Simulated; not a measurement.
# Bands, cutoff and cost in G0W0 for Al2ZnO4 (Gahnite)

Wanted: a G0W0 gap for Al2ZnO4 (Gahnite) that is converged in bands and cutoff, or an estimate of the limit.

Program: an electronic-structure code. Level of theory: G0W0 on LDA, plane waves, PAW; PAW set soft_1. Results are calculated unless marked as measured.

**1. Starting point**

It takes space group Fd-3m (No. 227, cubic). Conventional cell: a = 8.085 Å, b = 8.085 Å, c = 8.085 Å, α = 90.00°, β = 90.00°, γ = 90.00°. Nearest to Al lie 6 O at 1.91 Å. Nearest to Zn lie 4 O at 1.95 Å. Nearest to O lie 3 Al at 1.91 Å and 1 Zn at 1.95 Å. Farther neighbours and most contacts between anions are not listed.

Structure file:

```cif
data_structure
_symmetry_space_group_name_H-M 'Fd-3m:1'
_symmetry_Int_Tables_number 227
_cell_length_a 8.0854
_cell_length_b 8.0854
_cell_length_c 8.0854
_cell_angle_alpha 90.000
_cell_angle_beta 90.000
_cell_angle_gamma 90.000
_cell_volume 528.57
loop_
_atom_site_label
_atom_site_type_symbol
_atom_site_symmetry_multiplicity
_atom_site_Wyckoff_symbol
_atom_site_fract_x
_atom_site_fract_y
_atom_site_fract_z
_atom_site_occupancy
Al1 Al 16 d 0.12500 0.62500 0.12500 1
Zn1 Zn 8 a 0.25000 0.25000 0.25000 1
O1 O 32 e 0.38940 0.38940 0.38940 1
```

The cell and positions come from the Crystallography Open Database and are kept as given unless a step says otherwise.

**2. 119 empty bands, screening to 54 eV**

Now the one-shot GW correction: screening in the RPA, then the self-energy of the levels asked for. This step takes PAW set soft_1 files.

Input file input.yaml:

```yaml
crystal:
  lattice:
    - [0.0, 4.0427, 4.0427]
    - [4.0427, 0.0, 4.0427]
    - [4.0427, 4.0427, 0.0]
  atoms:
    - { symbol: Al, position: [0.125, 0.125, 0.125] }
    - { symbol: Al, position: [0.625, 0.125, 0.125] }
    - { symbol: Al, position: [0.125, 0.125, 0.625] }
    - { symbol: Al, position: [0.125, 0.625, 0.125] }
    - { symbol: Zn, position: [0.75, 0.75, 0.75] }
    - { symbol: Zn, position: [0.5, 0.5, 0.5] }
    - { symbol: O, position: [0.8894, 0.8894, 0.8894] }
    - { symbol: O, position: [0.9182, 0.3606, 0.3606] }
    - { symbol: O, position: [0.8894, 0.8894, 0.3318] }
    - { symbol: O, position: [0.3606, 0.9182, 0.3606] }
    - { symbol: O, position: [0.3318, 0.8894, 0.8894] }
    - { symbol: O, position: [0.3606, 0.3606, 0.3606] }
    - { symbol: O, position: [0.8894, 0.3318, 0.8894] }
    - { symbol: O, position: [0.3606, 0.3606, 0.9182] }
kpoints:
  mp_grid: { grid: [4, 4, 4] }
hamiltonian:
  xc: lda
  pseudopotentials: { kind: paw, paw: { folder: soft_1 }, xc_functional: pbe }
scf:
  occupations: { method: fixed }
gw:
  n_empty_bands: 119
  ecut_chi: 54
  qp_bands: [v4, c4]
  qp_kpoints: band_edges
  screening: { model: contour_deformation }
```

Run with:

```sh
$ dft run input.yaml --threads 3 --pin off --max-ram 92160MiB --backend cuda --events-out ev --progress --plain --runs-dir out --devices 1 --max-vram 13GiB
```

Numbers of over 12 decimals in the logs are rounded to 6 here.

Log:

```text
GPUs: using 1 of 1 available (devices: 1).
Engine: dft, x86_64-unknown-linux-gnu
Pseudopotentials: kind: paw
Pseudopotential: Al, paw, valence charge 3, recommended cutoff 420 eV (normal), soft_1/Al.paw
Pseudopotential: Zn, paw, valence charge 12, recommended cutoff 420 eV (normal), soft_1/Zn.paw
Pseudopotential: O, paw, valence charge 6, recommended cutoff 420 eV (normal), soft_1/O.paw
Functional definition: SPW92
  exchange = slater_x
  correlation = pw_c
device memory: the entry about to start is reckoned to put 2.9 GiB on a device that reports 35.2 GiB free (of which the cap on the GPU budget leaves the run 13.0 GiB)
GPU FFT provider: cuFFT
GPU libraries: cuBLAS 13.8.2, cuFFT 12.4.0, cuSOLVER 12.3.4
Crystal: 14 atoms, lattice volume = 132.143 Å³
Basis set: ecut = 420 eV, 2637 PW (Γ)
Bands: 56, of which v1, the nominal top of the filled ones, is band 42 counted from 1 (41 counted from 0)
Symmetry: 48 space group operations
Space group: Fd-3m (ITA 227), of the structure as read, at distance tolerance 5.1e-5 Å
k-points: 8 of 64
Non-local potential: Al, projectors of the file, l = 0: 2, l = 1: 2, l = 2: 1
Non-local potential: Zn, projectors of the file, l = 0: 2, l = 1: 2, l = 2: 3, l = 3: 1
Non-local potential: O, projectors of the file, l = 0: 2, l = 1: 2, l = 2: 1
PAW form: soft (Blöchl's): semilocal exchange-correlation on the pseudo side does not see the compensation charge
PAW frozen core: Al, regenerated for the run's functional, and the local potential with it (the file was generated under x = pbe(κ = 0.804, μ = 0.219515), c = pbe(β = 0.066725))
PAW frozen core: Zn, regenerated for the run's functional, and the local potential with it (the file was generated under x = pbe(κ = 0.804, μ = 0.219515), c = pbe(β = 0.066725))
PAW frozen core: O, regenerated for the run's functional, and the local potential with it (the file was generated under x = pbe(κ = 0.804, μ = 0.219515), c = pbe(β = 0.066725))
PAW one-centre angular grid: Al, 110 points (default); XC on 64 Gauss nodes
PAW one-centre angular grid: Zn, 590 points (default); XC on 64 Gauss nodes
PAW one-centre angular grid: O, 110 points (default); XC on 64 Gauss nodes
Initial density: superposition of atomic densities (chi_scale 0.1, normalization cell, long waves kept (reshape's long-wave potential 0.23 eV rms))
Initial wavefunctions: pseudopotential atomic-orbital guess
GPU buffer pool allocated for 64000 grid points (all kernels)
GPU transforms: local potential and band sums: pruned to the plane-wave sphere, on 40×40×40
Functional: x = slater, c = lda
SCF iter   1: F=—  HF=-13009.701647 eV  |F-HF|=—  |Δ(HF+E_count)|=         —  Δρ=1.23e-1  dr2=1.42e1  ethr=3.10e-3  ⟨swp⟩=4.9  Hψ=1559  notcnv=0  defer=91
preconditioner: auto → Resta (q_TF=auto, 2.530 Å⁻¹)  ε∞=4.0  [insulator: Δε(μ)=4.737 eV  Ē_g=17.115 eV  n_scr=26 (ndim 8)  ℏωp=29.6 eV  f_vac=0.000  ε∞_Penn≈4.0]
SCF iter   2: F=—  HF=-13005.314949 eV  |F-HF|=—  |Δ(HF+E_count)|=    4.39e0  Δρ=3.48e-2  dr2=1.15e0  ethr=3.10e-3  ⟨swp⟩=3.0  Hψ=921  notcnv=0  defer=93
SCF iter   3: F=—  HF=-13004.721428 eV  |F-HF|=—  |Δ(HF+E_count)|=   5.94e-1  Δρ=1.99e-2  dr2=4.16e-1  ethr=1.37e-3  ⟨swp⟩=2.0  Hψ=801  notcnv=0  defer=96
SCF iter   4: F=—  HF=-13004.654110 eV  |F-HF|=—  |Δ(HF+E_count)|=   6.73e-2  Δρ=1.04e-2  dr2=6.40e-2  ethr=4.95e-4  ⟨swp⟩=3.0  Hψ=798  notcnv=0  defer=96
SCF iter   5: F=—  HF=-13004.663686 eV  |F-HF|=—  |Δ(HF+E_count)|=   9.58e-3  Δρ=3.85e-3  dr2=8.93e-3  ethr=7.62e-5  ⟨swp⟩=2.8  Hψ=710  notcnv=0  defer=96
SCF iter   6: F=—  HF=-13004.661052 eV  |F-HF|=—  |Δ(HF+E_count)|=   2.63e-3  Δρ=8.97e-4  dr2=4.84e-4  ethr=1.06e-5  ⟨swp⟩=3.0  Hψ=700  notcnv=0  defer=96
SCF iter   7: F=—  HF=-13004.661173 eV  |F-HF|=—  |Δ(HF+E_count)|=   1.21e-4  Δρ=1.08e-4  dr2=9.90e-6  ethr=5.77e-7  ⟨swp⟩=2.0  Hψ=671  notcnv=0  defer=91
SCF iter   8: F=—  HF=-13004.661173 eV  |F-HF|=—  |Δ(HF+E_count)|=   2.01e-7  Δρ=1.66e-5  dr2=3.22e-7  ethr=1.18e-8  ⟨swp⟩=2.0  Hψ=701  notcnv=0  defer=72
SCF iter   9: F=-13004.661173 eV  HF=-13004.661173 eV  |F-HF|=7.25e-9  |Δ(HF+E_count)|=   1.59e-8  Δρ=3.76e-6  dr2=1.59e-8  ethr=1.19e-10  ⟨swp⟩=14.1  Hψ=2133  notcnv=0
SCF 1 converged in 9 iterations: F = -13004.661173 eV  dr2 = 1.59e-8
  greatest PAW one-centre occupation: 0.988 electrons in one spin orbital (limit 2), on the Zn atom at site 5 (counted from 0), in its partial waves of l = 2
device memory: the entry about to start is reckoned to put 3.7 GiB on a device that reports 34.0 GiB free (of which the cap on the GPU budget leaves the run 13.0 GiB)
NSCF: frozen V_eff on 8 k-points
the band table was solved once the SCF had ended and its energy, with any forces and stress, was formed, with the checks that follow a solve (1792 applications of the Hamiltonian). They found nothing against the state; the energy, forces and stress were not computed again (output.eigenvalues in the input reference)
device memory: the entry about to start is reckoned to put 3.9 GiB on a device that reports 34.1 GiB free (of which the cap on the GPU budget leaves the run 13.0 GiB)
NSCF: frozen V_eff on 8 k-points
G₀W₀ screening: q 1/8
[... further progress lines ...]
device memory: the entry about to start is reckoned to put 0.8 GiB on a device that reports 33.2 GiB free (of which the cap on the GPU budget leaves the run 13.0 GiB)
NSCF: frozen V_eff on 1 k-points
SCF converged after 9 iterations
Free energy (F): -13004.661173 eV
Harris-Foulkes:  -13004.661173 eV  (|F-HF|=7.25e-9)
Internal energy: -13004.661173 eV  (E = F + TS)
E sigma→0 (E₀):  -13004.661173 eV
Fermi energy:    7.098481 eV
--- Per-component energies (eV) ---
  E_band       = 109.495656
  E_kinetic    = 1763.100996
  E_local      = -6581.683154  (includes V_loc(G=0)·N_el)
  E_nonlocal   = 2128.806875
  E_hartree    = 2492.608061
  E_xc         = -878.194279
  E_vxc        = -958.478294  (∫ρ·V_xc dr)
  E_paw        = -6653.971586  (= ΣΔE_a)
  E_vpaw       = -1227.463519  (= ΣTr[D̂ρ^β])
  E_aug_tail   = 0.006221  (compensation charges beyond the density's cutoff)
  E_ewald      = -5279.446833
  E_core_change = 4.112525  (= ΣΔE_core)
  E_smearing   = -0.000000  (= −TS)
  E_closure    = -0.000000  (closes the sum)
  Σ components = -13004.661173   (vs F -13004.661173, Δ=0.00e0)
--- Band table (eV; the first three rows and the last of 8) ---
  k-point 0: bands = [... 38 lower, 6.5782, 7.0985, 7.0985, 7.0985, 11.1159, 14.2554, 14.7737, 14.7737, ... 10 higher]
  k-point 1: bands = [... 38 lower, 6.5675, 6.5675, 7.0134, 7.0134, 12.0256, 14.0475, 15.2166, 15.2270, ... 10 higher]
  k-point 2: bands = [... 38 lower, 6.6884, 6.6884, 6.8003, 6.8003, 13.2348, 13.4334, 15.3817, 15.8160, ... 10 higher]
  k-point 7: bands = [... 38 lower, 6.4121, 6.4121, 6.4858, 6.4858, 13.9891, 13.9891, 15.5665, 15.5665, ... 10 higher]
--- G₀W₀: contour deformation, 5 samples at zero and on the imaginary axis and 3 off it, 64 q-points, 119 empty bands' worth ---
  eigenvalues of the whole cell's RPA ε∞ on this k-mesh (on a slab, of 1 + 4πα/V) = 3.4099, 3.4099, 3.4099; static W/v taken at q = 0 is 0.293260
  bands read: the sum over 161 bands ends inside a degenerate multiplet in 5 slots, whose members it reads at an even weight; the widest, k=0: bands 160 to 162 (counted from 1) at 2/3 each
  gw.qp_kpoints: band_edges: 8 of 8 stored k-points solved, in 1 pass; an edge of the gap read off the rows below is read off those points alone
    ik  band        ε_KS         Σx   Σc(E_QP)       V_xc       Z   E_QP_lin       E_QP  E_QP is
     0    39      6.5782   -31.0666     4.9866   -24.9454  0.8005     5.4309     5.4435  root
     0    40      7.0985   -30.8567     4.8997   -24.9836  0.8024     6.1164     6.1250  root
     0    41      7.0985   -30.8567     4.8997   -24.9836  0.8024     6.1164     6.1250  root
     0    42      7.0985   -30.8567     4.8997   -24.9836  0.8024     6.1164     6.1250  root
     0    43     11.1159   -11.1001    -3.5652   -16.2256  0.8465    12.6913    12.6762  root
     0    44     14.2554   -10.0528    -4.2734   -16.5926  0.8428    16.5649    16.5217  root
     0    45     14.7737    -8.3429    -3.9257   -13.8506  0.8489    16.3750    16.3557  root
     0    46     14.7737    -8.3429    -3.9257   -13.8506  0.8489    16.3750    16.3557  root
     1    39      6.5675   -31.2214     5.0322   -25.0442  0.7999     5.4096     5.4225  root
     1    40      6.5675   -31.2214     5.0322   -25.0442  0.7999     5.4096     5.4225  root
     1    41      7.0134   -30.5873     4.9092   -24.7159  0.8017     6.0427     6.0512  root
     1    42      7.0134   -30.5873     4.9092   -24.7159  0.8017     6.0427     6.0512  root
     1    43     12.0256   -11.7458    -3.4589   -16.9170  0.8401    13.7574    13.7378  root
     1    44     14.0475   -10.1733    -3.9737   -16.1141  0.8405    16.0459    16.0144  root
     1    45     15.2166    -8.6285    -4.1659   -14.7819  0.8425    17.2377    17.2041  root
     1    46     15.2270    -8.5302    -3.9724   -14.1367  0.8441    16.8832    16.8610  root
     2    39      6.6884   -31.3215     5.0693   -25.1341  0.7997     5.5580     5.5702  root
     2    40      6.6884   -31.3215     5.0693   -25.1341  0.7997     5.5580     5.5702  root
     2    41      6.8003   -29.8512     4.8754   -24.0342  0.8009     5.8503     5.8586  root
     2    42      6.8003   -29.8512     4.8754   -24.0342  0.8009     5.8503     5.8586  root
     2    43     13.2348   -11.6004    -3.6563   -17.2094  0.8332    15.2179    15.1875  root
     2    44     13.4334   -10.4006    -3.8696   -16.1169  0.8406    15.3066    15.2801  root
     2    45     15.3817    -9.3480    -4.1508   -15.5572  0.8386    17.4781    17.4400  root
     2    46     15.8160    -8.7340    -4.0534   -14.4574  0.8370    17.5125    17.4860  root
[...]
7    39      6.4121   -29.5446     4.9388   -23.6195  0.7985     5.4162     5.4258  root
     7    40      6.4121   -29.5446     4.9388   -23.6195  0.7985     5.4162     5.4258  root
     7    41      6.4858   -31.2507     5.1086   -24.9781  0.7987     5.3082     5.3218  root
     7    42      6.4858   -31.2507     5.1086   -24.9781  0.7987     5.3082     5.3218  root
     7    43     13.9891   -11.5097    -3.8018   -17.3824  0.8296    16.0980    16.0599  root
     7    44     13.9891   -11.5097    -3.8018   -17.3824  0.8296    16.0980    16.0599  root
     7    45     15.5665   -10.3309    -4.0208   -16.2053  0.8311    17.4550    17.4200  root
     7    46     15.5665   -10.3309    -4.0208   -16.2053  0.8311    17.4550    17.4200  root
```

The job ended after 15 s (1 × NVIDIA H100 80GB HBM3 (shared by 6 runs) with 3 threads of AMD EPYC 7R13 (Zen 3), shared host; peak memory 1.1 GiB).

In the SCF lines HF is the Harris–Foulkes energy and dr2 the Hartree energy of the density residual, in eV; the loop may stop once dr2 is under the threshold and the program's other checks hold. Hψ counts applications of the Hamiltonian.

This step gave:

```
bands summed                                 : 161
RPA ε∞ on this mesh (eigenvalues)            : 3.410, 3.410, 3.410
plane waves in the screening matrix          : 113
q-points in the mesh                         : 64
G0W0 gap on the mesh                         : 6.551 eV
k of the valence top                         : 0, 0, 0
k of the conduction bottom                   : 0, 0, 0
starting gap on the mesh                     : 4.017 eV
Z at the valence top                         : 0.8024
Z at the conduction bottom                   : 0.8465
least direct G0W0 gap on the computed points : 6.551 eV
```

The gap on the mesh goes from 4.02 eV to 6.55 eV, a correction of +2.53 eV. Between the two edge states, bare exchange in place of the xc potential would open the gap by 11.00 eV, and correlation takes back 8.46 eV.

**3. 336 empty bands, screening to 108 eV**

Another rung: the empty bands reach about as high as the screening cutoff, so the two stay in balance.

input.yaml: that of step 2 with these lines changed.

```diff
@@ -28,4 +28,4 @@
 gw:
-  n_empty_bands: 119
-  ecut_chi: 54
+  n_empty_bands: 336
+  ecut_chi: 108
   qp_bands: [v4, c4]
```

Log:

```text
GPUs: using 1 of 1 available (devices: 1).
[...]
GPU FFT provider: cuFFT
GPU libraries: cuBLAS 13.8.2, cuFFT 12.4.0, cuSOLVER 12.3.4
Crystal: 14 atoms, lattice volume = 132.143 Å³
Basis set: ecut = 420 eV, 2637 PW (Γ)
Bands: 56, of which v1, the nominal top of the filled ones, is band 42 counted from 1 (41 counted from 0)
Symmetry: 48 space group operations
[...]
k-points: 8 of 64
[...]
GPU buffer pool allocated for 64000 grid points (all kernels)
[...]
SCF iter   1: F=—  HF=-13009.701647 eV  |F-HF|=—  |Δ(HF+E_count)|=         —  Δρ=1.23e-1  dr2=1.42e1  ethr=3.10e-3  ⟨swp⟩=4.9  Hψ=1559  notcnv=0  defer=91
[...]
SCF iter   9: F=-13004.661173 eV  HF=-13004.661173 eV  |F-HF|=7.25e-9  |Δ(HF+E_count)|=   1.59e-8  Δρ=3.76e-6  dr2=1.59e-8  ethr=1.19e-10  ⟨swp⟩=14.1  Hψ=2133  notcnv=0
SCF 1 converged in 9 iterations: F = -13004.661173 eV  dr2 = 1.59e-8
[...]
NSCF: frozen V_eff on 8 k-points
[...]
G₀W₀ screening: q 1/8
[... further progress lines ...]
[...]
SCF converged after 9 iterations
Free energy (F): -13004.661173 eV
[...]
Internal energy: -13004.661173 eV  (E = F + TS)
E sigma→0 (E₀):  -13004.661173 eV
Fermi energy:    7.098481 eV
[...]
--- Band table (eV; the first three rows and the last of 8) ---
  k-point 0: bands = [... 38 lower, 6.5782, 7.0985, 7.0985, 7.0985, 11.1159, 14.2554, 14.7737, 14.7737, ... 10 higher]
  k-point 1: bands = [... 38 lower, 6.5675, 6.5675, 7.0134, 7.0134, 12.0256, 14.0475, 15.2166, 15.2270, ... 10 higher]
  k-point 2: bands = [... 38 lower, 6.6884, 6.6884, 6.8003, 6.8003, 13.2348, 13.4334, 15.3817, 15.8160, ... 10 higher]
  k-point 7: bands = [... 38 lower, 6.4121, 6.4121, 6.4858, 6.4858, 13.9891, 13.9891, 15.5665, 15.5665, ... 10 higher]
[...]
0    39      6.5782   -31.0666     4.9372   -24.9454  0.7925     5.3808     5.3941  root
     0    40      7.0985   -30.8567     4.8031   -24.9836  0.7941     6.0183     6.0284  root
     0    41      7.0985   -30.8567     4.8031   -24.9836  0.7941     6.0183     6.0284  root
     0    42      7.0985   -30.8567     4.8031   -24.9836  0.7941     6.0183     6.0284  root
     0    43     11.1159   -11.1001    -3.7297   -16.2256  0.8408    12.5228    12.5117  root
     0    44     14.2554   -10.0528    -4.6605   -16.5926  0.8393    16.1619    16.1346  root
     0    45     14.7737    -8.3429    -4.1299   -13.8506  0.8471    16.1654    16.1515  root
     0    46     14.7737    -8.3429    -4.1299   -13.8506  0.8471    16.1654    16.1515  root
[...]
7    43     13.9891   -11.5097    -4.1189   -17.3824  0.8238    15.7680    15.7428  root
     7    44     13.9891   -11.5097    -4.1189   -17.3824  0.8238    15.7680    15.7428  root
     7    45     15.5665   -10.3309    -4.2661   -16.2053  0.8265    17.1988    17.1747  root
     7    46     15.5665   -10.3309    -4.2661   -16.2053  0.8265    17.1988    17.1747  root
```

The job ended after 21 s (1 × NVIDIA H100 80GB HBM3 (shared by 6 runs) with 3 threads; peak memory 1.5 GiB).

This step gave:

* bands summed: 378
* RPA ε∞ on this mesh (eigenvalues): 3.387, 3.387, 3.387
* plane waves in the screening matrix: 331
* q-points in the mesh: 64
* G0W0 gap on the mesh: 6.483 eV
* k of the valence top: 0, 0, 0
* k of the conduction bottom: 0, 0, 0
* starting gap on the mesh: 4.017 eV
* Z at the valence top: 0.7941
* Z at the conduction bottom: 0.8408
* least direct G0W0 gap on the computed points: 6.483 eV

Against the run with 4×4×4 mesh, 119 empty bands, screening to 54 eV, PAW set soft_1 files, the gap moves by −0.07 eV.

**4. 724 empty bands, screening to 180 eV**

input.yaml: that of step 3 with these lines changed.

```diff
@@ -28,4 +28,4 @@
 gw:
-  n_empty_bands: 336
-  ecut_chi: 108
+  n_empty_bands: 724
+  ecut_chi: 180.0
   qp_bands: [v4, c4]
```

Log:

```text
GPUs: using 1 of 1 available (devices: 1).
[...]
GPU FFT provider: cuFFT
GPU libraries: cuBLAS 13.8.2, cuFFT 12.4.0, cuSOLVER 12.3.4
Crystal: 14 atoms, lattice volume = 132.143 Å³
Basis set: ecut = 420 eV, 2637 PW (Γ)
Bands: 56, of which v1, the nominal top of the filled ones, is band 42 counted from 1 (41 counted from 0)
Symmetry: 48 space group operations
[...]
k-points: 8 of 64
[...]
0    46     14.7737    -8.3429    -4.2070   -13.8506  0.8466    16.0865    16.0744  root
[...]
7    43     13.9891   -11.5097    -4.2929   -17.3824  0.8218    15.5884    15.5688  root
     7    44     13.9891   -11.5097    -4.2929   -17.3824  0.8218    15.5884    15.5688  root
     7    45     15.5665   -10.3309    -4.4088   -16.2053  0.8247    17.0514    17.0320  root
     7    46     15.5665   -10.3309    -4.4088   -16.2053  0.8247    17.0514    17.0320  root
[key lines of the parts left out:]
SCF converged after 9 iterations
Free energy (F): -13004.661173 eV
Fermi energy:    7.098481 eV
```

Run time: 36 s. Hardware: 1 × NVIDIA H100 80GB HBM3 (shared by 6 runs) with 3 threads; peak memory 2.4 GiB; 58 s of CPU time.

This step gave:

```yaml
bands_summed: 766
rpa_eps_infinity_on_this_mesh_eigenvalues: 3.363, 3.363, 3.363
plane_waves_in_the_screening_matrix: 725
g0w0_gap_on_the_mesh: 6.590 eV
k_of_the_valence_top: 0, 0, 0
k_of_the_conduction_bottom: 0, 0, 0
starting_gap_on_the_mesh: 4.017 eV
least_direct_g0w0_gap_on_the_computed_points: 6.590 eV
```

Against the run with 4×4×4 mesh, 336 empty bands, screening to 108 eV, PAW set soft_1 files, the gap moves by +0.11 eV.

[end of part 1 of 2]

[Paths, hosts, dates, memory and timing lines, banners, echoed tables and standing remarks are left out of the program output.]

[Logs are printed without paths, hosts, clocks, repeated set-up lines and the standing remarks that a program may print on its own settings, such as how far it seeks lower states.]

[Runs of the session that timed out or met a known fault of the program may be left out.]

[Cells called generated may have been cut or substituted from an entry of the Crystallography Open Database or the Materials Project.]

[Hosts, paths, dates, database ids (printed as entryN), source tags and the programs' standing remarks are cut or masked in the printed files.]
